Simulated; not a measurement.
# IrO2 (P4_2/mnm): mode 5 B1u against volume, fitted and tested on a withheld row

System: IrO2 (P4_2/mnm), 4 O and 2 Ir in the cell. From the study “Phonons of IrO2 (P4_2/mnm) against volume”.

Method: DFT PBEsol, scalar-relativistic, plane waves, PAW; PAW set soft_1. Settings shared by all rows: cutoff 420 eV, 8×8×12 k-mesh. These are harmonic frequencies at zero temperature: anharmonic shifts, linewidths and thermal expansion are left out. Spin-orbit coupling is left out, which can matter for the heavy elements here. The PAW files were made for PBE; the program adapts parts of them to the functional of the run, but their partial waves stay those of PBE, an approximation that was not tested in this session. Only the zone centre was solved, so an instability at another wavevector cannot show here.

Each mode is tracked from rest by its pattern, and modes that stay within 0.3 cm⁻¹ of each other stand once; the 10 lowest of 11 levels; shape and atoms are relaxed in each cell where symmetry leaves them free; all runs use 8×8×12 k points and Methfessel-Paxton smearing of 0.2 eV.

Computed values, one withheld:

```csv
volume (Å³/atom),mode 5 B1u (cm⁻¹)
9.4578,?
9.668,200.06
9.8781,195.95
10.088,191.77
10.298,187.53
10.404,185.38
10.509,183.23
10.719,178.92
10.929,174.60
11.139,170.29
```

Q: What mode 5 B1u should the row at volume = 9.4578 Å³/atom hold? Fit a suitable law to the other rows.

**Law.** A mode obeys ln ω = const − γ ln V where its Grüneisen parameter γ is constant; over this range γ drifts, so a cubic in u = ln(V/10.404) is fitted. In symbols, ln ω = c0 + c1 u + c2 u² + c3 u³, with mode 5 B1u in cm⁻¹.

**Fit.** Least squares on 9 rows gives c0 = 5.22235, c1 = -1.1455, c2 = -1.4379 and c3 = 0.12398.

```csv
volume (Å³/atom),ln ω,computed,fit,computed − fit
9.668,5.2986,200.06,200.058,0.002
9.8781,5.2779,195.95,195.954,-0.004
10.088,5.2563,191.77,191.773,-0.003
10.298,5.2339,187.53,187.528,0.002
10.404,5.2224,185.38,185.369,0.011
10.509,5.2107,183.23,183.223,0.007
10.719,5.1869,178.92,178.914,0.006
10.929,5.1625,174.60,174.598,0.002
11.139,5.1375,170.29,170.289,0.001
```

At u = 0 the slope gives γ = −c1 = 1.15, and γ changes by −2 c2 = 2.88 per unit of ln V.

**Prediction.** At volume = 9.4578 Å³/atom, the fit gives ln ω = 5.3184, so the law predicts 204.056 cm⁻¹. The computed value is 204.05 cm⁻¹, within one unit of its last digit of the prediction. The row lies beyond the fitted rows, so this is an extrapolation.

Measured cost of this study's runs, whether or not they are used above (PBEsol, IrO2, 6 atoms, k-mesh 8×8×12, cutoff 420 eV), all on 4 threads of Intel Xeon Platinum 8259CL at 2.50GHz (Skylake/Cascade Lake), shared host:

| run | runs | wall time |
| --- | --- | --- |
| cell relaxation | 11 | 9.5 to 25 s each |
| DFPT phonons | 10 | 64 to 74 s each |

[Logs are printed without paths, hosts, clocks, repeated set-up lines and the standing remarks that a program may print on its own settings, such as how far it seeks lower states.]

[Hosts, paths, dates, database ids (printed as entryN), source tags and the programs' standing remarks are cut or masked in the printed files.]
